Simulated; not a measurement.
## Formation energy and levels of the substitutional impurity Te_Ta in LiTaO3 (R3c)

Charge states of Te_Ta in LiTaO3 (R3c), set against the band edges. Model: a cell of 80 host atoms with 1 Ta taken out and 1 Te put in.

Main program and level: unnamed code; place-levels on PBEsol runs: charge-transition levels and formation energies with image-charge correction and potential alignment at the atomic sites.

Most raw output is cut from this account.

### 1. Starting point

The cell holds 80 atoms: 16 Li, 1 Te, 15 Ta and 48 O. Its edges and angles: a = 10.934 Å, b = 10.934 Å, c = 10.934 Å, α = 56.1°, β = 56.1°, γ = 56.1°. It derives from LiTaO3 (space group R3c). Nearest the centre at fractional (0.500, 0.500, 0.500): Te3 at 0.00 Å, O68 at 1.92 Å, O56 at 1.92 Å, O37 at 1.92 Å, O30 at 2.06 Å, O49 at 2.06 Å, O15 at 2.06 Å, Li2 at 2.99 Å.

Screening for the image-charge correction: ε∞ = (5.06, 5.06, 5.17), ε0 = (42.66, 42.66, 37.55), from a response run on this crystal (DFPT, PBEsol) at that run's own cell.

The cell's shortest repeat is 10.3 Å.

### 2. Charge states

A transition level is the Fermi level at which two charge states cost the same, so each charge needs its own total energy, at its own relaxed structure.

Random displacements of about 0.05 Å break the site symmetry at the start, so that the relaxation can reach a distorted minimum if there is one. Forces are taken at one point at (¼, ¼, ¼). The cell holds 1 electron more than the neutral one, with a uniform background that keeps it neutral on the whole.

The sampling was tested on the host first: at the k-points planned (1x1x1 shifted 0.25 0.25 0.25) its energy lies 0.002 eV an atom from the dense-mesh value, under the bound of 0.02 eV set for this test; that bounds the host's error, not the defect's.

One of the inputs; charge, spin and start change from state to state.

Contents of qm1.relax/input.yaml:

```yaml
crystal:
  lattice:
    - [2.56960308, 1.48356101, 4.59149847]
    - [-2.56960308, 1.48356101, 4.59149847]
    - [0.0, -2.96712207, 4.59149845]
  atoms:
    - { symbol: Li, position: [0.28240328, 0.28240328, 0.28240328] }
    - { symbol: Li, position: [0.78240328, 0.78240328, 0.78240328] }
    - { symbol: Ta, position: [0.99919127, 0.99919127, 0.99919127] }
    - { symbol: Ta, position: [0.49919127, 0.49919127, 0.49919127] }
    - { symbol: O, position: [0.86454189, 0.61706691, 0.22499564] }
    - { symbol: O, position: [0.36454189, 0.72499564, 0.11706691] }
    - { symbol: O, position: [0.72499564, 0.11706691, 0.36454189] }
    - { symbol: O, position: [0.11706691, 0.36454189, 0.72499564] }
    - { symbol: O, position: [0.22499564, 0.86454189, 0.61706691] }
    - { symbol: O, position: [0.61706691, 0.22499564, 0.86454189] }
  supercell: [2, 2, 2]
  defects: [{ substitution: { at: 2, symbol: Te } }]
total_charge: -1
basis:
  ecutwfc: 420
  xc_grid: 2
hamiltonian:
  xc: pbesol
kpoints:
  mp_grid: { grid: [1, 1, 1], shift: [0.25, 0.25, 0.25] }
scf:
  occupations: { method: fixed }
  max_iter: 80
output:
  forces: true
  charged_corrections:
    epsilon: [5.06, 5.06, 5.17]
    static_epsilon: [42.66, 42.66, 37.55]
relax:
  f_tol: 0.02
  max_steps: 80
  random_displacement: { amplitude: 0.05, seed: 5653 }
checkpoint:
  write: "../qm1.relax.run"
  compress: false
  write_wavefunctions: true
  write_every: 100000
```

On the command line:

```
$ dft run input.yaml --threads 4 --pin off --max-ram 7536MiB --backend cpu --events-out ev --progress --plain --runs-dir out
```

The relaxed structure is kept and the sampling changed to a 2×2×2 shifted mesh.

The run of this state that the levels use, under PBEsol:

Contents of qm1.point/input.yaml:

```yaml
crystal:
  checkpoint: "../qm1.relax.run"
  host: checkpoint
total_charge: -1
basis:
  ecutwfc: 420
  xc_grid: 2
hamiltonian:
  xc: pbesol
kpoints:
  mp_grid: { grid: [2, 2, 2], shift: [0.5, 0.5, 0.5] }
scf:
  occupations: { method: fermi_dirac, width: 0.01 }
  max_iter: 80
output:
  forces: true
  eigenvalues: true
  charged_corrections:
    epsilon: [5.06, 5.06, 5.17]
    static_epsilon: [42.66, 42.66, 37.55]
    defect_position: [0.499596, 0.499596, 0.499596]
  eigenstates: { localisation: true }
  populations: true
  band_densities: [{ bands: [v1, v1] }, { bands: [c1, c1] }]
  write_density: true
  write_potential: true
  volumetric_format: npy
checkpoint:
  read: "../qm1.relax.run"
  write: "../qm1.point.run"
  compress: false
  write_wavefunctions: false
  write_every: 100000
```

Relaxations under PBEsol at one point at (¼, ¼, ¼); times on 4 threads of Arm Neoverse V1, shared host:

```
charge  moment (μB)  occupations    outcome  steps  largest displacement against the far atoms (Å)     time
    −1            0        fixed  converged     10                                            0.18  2.6 min
     0            1        fixed  converged      7                                            0.09  3.5 min
```

Single points under PBEsol at a 2×2×2 shifted mesh; times on 4 threads of Arm Neoverse V1, shared host:

| charge | moment (μB) | occupations | outcome | time |
| --- | --- | --- | --- | --- |
| −1 | 0 | fermi-dirac | converged | 1.9 min |
| 0 | 1 | fermi-dirac | converged | 4 min |

Distances (Å) from Te3 to the nearest atoms after relaxation with PBEsol:

| charge | moment (μB) | 1. | 2. | 3. | 4. | 5. | 6. |
| --- | --- | --- | --- | --- | --- | --- | --- |
| −1 | 0 | O 2.03 | O 2.04 | O 2.04 | O 2.24 | O 2.24 | O 2.25 |
| 0 | 1 | O 1.99 | O 1.99 | O 1.99 | O 2.10 | O 2.10 | O 2.10 |

### 3. Levels against the band edges, PBEsol

A charged cell interacts with its images and the background, and its potential has another zero than the host's. place-levels removes the first by a point-charge model, screened by the static dielectric constant since the ions have relaxed around the charge, and the second by comparing potentials at atoms far from the defect.

The host is a run of the defect-free crystal in the same cutoffs, grids and k-points, so that basis and sampling errors cancel in part in the differences. Its band edges come from a run of the primitive cell that searches the zone for them. Chemical potentials are energies per atom of Ta (bcc) and Te (trigonal tellurium), run with the same functional and cutoff.

Contents of levels.point.yaml:

```yaml
host:
  run: host.point.run
  levels_from: { run: edges.point.run }
states: [qm1.point.run, q0_M1.point.run]
geometry_from:
  qm1.point.run: qm1.relax.run
  q0_M1.point.run: q0_M1.relax.run
  host.point.run: host.relax.run
chemical_potentials:
  Ta:
    energy: -9806.494772
    dataset: "<sha256 of the dataset>"
  Te:
    energy: -6901.512744
    dataset: <sha256 of the dataset>
epsilon: [5.06, 5.06, 5.17]
static_epsilon: [42.66, 42.66, 37.55]
vertical:
  - { from: qm1.point.run, to: qm1.point_neutral.run }
```

On the command line:

```
$ dft place-levels levels.point.yaml -- --threads 4 --pin off --max-ram 7536MiB
```

Elapsed: 0.26 s, on 4 threads of Arm Neoverse V1, shared host.

Levels between the charges placed, in eV above the valence top:

|  | gap (eV) | (0/−1) |
| --- | --- | --- |
| PBEsol | 3.85 | 2.09 |

Corrections by state:

```
charge  moment (μB)  image terms and alignment (eV)  band filling (eV)                                  ε used  over the lowest of its charge, as the program ranks them, band filling apart (eV)
     0          1.0                           0.000                  -                                       -                                                                              0.000
    −1          0.0                           0.017                  -  principal values (37.55, 42.66, 42.66)                                                                              0.000
```

The charged structures listed were also run neutral, and place-levels reads from each pair, by the potential or the spins, how wide the charge is by which they differ; that can be the carrier of either run.

```csv
charge,rms radius (Å),spread where it is widest against the cell (Å),wide from (Å),reading
−1,2.8,1.63,1.47,wide
```

The neutral runs of these pairs need not share the spin of the lowest neutral state, and very wide values only mean spread over the cell.

From the program's caveats on the states, each cut to its opening words:

- charge −1: it parts from the run at its places by a charge that spreads by about 1.6 Å along one vector (1.5 Å or more is wide), by its potential at epsilon [5.06, 5.06, [...]
- charge −1: its displacements don't fall off away from the defect: farther atoms stand 0.035 Å off the host's places

Chemical potentials of the elements' reference phases, run alike. Formation energies (elemental references), with the Fermi level at the valence top and at the conduction bottom (gap 3.85 eV):

```csv
charge,at valence top (eV),at conduction bottom (eV),correction included (eV)
0,7.56,7.56,0.00
−1,9.65,5.80,0.02
```

```tsv
Fermi level (eV)	lowest formation energy (eV)
0.00	7.56
0.35	7.56
0.70	7.56
1.05	7.56
1.40	7.56
1.75	7.56
2.10	7.55
2.45	7.20
2.80	6.85
3.15	6.50
3.50	6.15
3.85	5.80
```

### 4. The same at the relaxations' own k-points

The relaxations' own energies give the levels at their sampling, for comparison.

Contents of levels.relax_mesh.yaml:

```yaml
host:
  run: host.relax.run
  levels_from: { run: edges.relax.run }
states: [qm1.relax.run, q0_M1.relax.run]
chemical_potentials:
  Ta:
    energy: -9806.494772
    dataset: "<sha256 of the dataset>"
  Te:
    energy: -6901.512744
    dataset: <sha256 of the dataset>
```

On the command line:

```
$ dft place-levels levels.relax_mesh.yaml -- --threads 4 --pin off --max-ram 7536MiB
```

Run time: 0.12 s. Hardware: 4 threads.

Levels between neighbouring charges, in eV above the valence top:

```csv
,gap (eV),(0/−1)
"one point at (¼, ¼, ¼)",3.85,2.07
a 2×2×2 shifted mesh,3.85,2.09
```

Going from one point at (¼, ¼, ¼) to a 2×2×2 shifted mesh moves the levels that carry no band-filling term by up to 0.02 eV and formation energies against the elements by up to 0.03 eV.

### 5. A changed set-up

A choice is tested by changing it alone.

levels.try0.yaml is levels.point.yaml with these lines changed:

```diff
-epsilon: [5.06, 5.06, 5.17]
-static_epsilon: [42.66, 42.66, 37.55]
+epsilon: 6.78
+static_epsilon: 54.38
```

On the command line:

```
$ dft place-levels levels.try0.yaml -- --threads 4 --pin off --max-ram 7536MiB
```

Elapsed: 0.25 s, on 4 threads of Arm Neoverse V1, shared host.

The change: single dielectric constants in place of the tensors, a third over their means.

Levels in eV above the valence top; the changed ones are not the defect's:

```
           gap (eV)  (0/−1)
  changed      3.85    1.99
as set up      3.85    2.09
```

The largest shift is 0.10 eV.

### 6. What came out

| Item | Value |
| --- | --- |
| gap of the host | 3.85 eV (PBEsol) |
| level (0/minus 1) | 2.09 eV above the valence top |
| lowest of the charges placed, just above the valence top (0.02 eV) | 0 |
| lowest of the charges placed, just below the conduction bottom (0.02 eV) | −1 |
| lowest formation energy at mid-gap of the charges run, elemental references | 7.56 eV |

In words: Of the charges placed (−1 and 0), the lowest changes at 2.09 eV (0/−1) above the valence top, in a gap of 3.85 eV. Charges above 0 and below −1 were not placed, so these runs say nothing of levels that involve them. States placed: 0 at 1 μB; −1 at 0 μB. Other spin states or structures, where not listed, weren't placed. Te is taken at its element; compounds, which aren't counted here, bound the chemical potentials and would shift these formation energies. Going from one point at (¼, ¼, ¼) to a 2×2×2 shifted mesh moves the levels that carry no band-filling term by up to 0.02 eV and formation energies against the elements by up to 0.03 eV. Limits: PBEsol makes the gap too small and tends to spread out bound carriers; where a gas molecule sets a chemical potential or the host's formation energy, its binding is uncorrected; spin–orbit coupling, which can matter with heavy atoms, is left out; force components of up to 0.14 eV/Å remain in a run at the final settings.

[Logs are printed without paths, hosts, clocks, repeated set-up lines and the standing remarks that a program may print on its own settings, such as how far it seeks lower states.]

[Hosts, paths, dates, database ids (printed as entryN), source tags and the programs' standing remarks are cut or masked in the printed files.]

[Where a table of states has a column of steps, it counts the stored structures, which are thinned; the runs took as many ionic steps or more.]

[A defect's name tells the site on which it was built; relaxed atoms can leave that site.]

[For some hosts the program warned that the k-mesh of the response run may be too coarse for force constants and the static dielectric constant; such warnings are not shown here.]
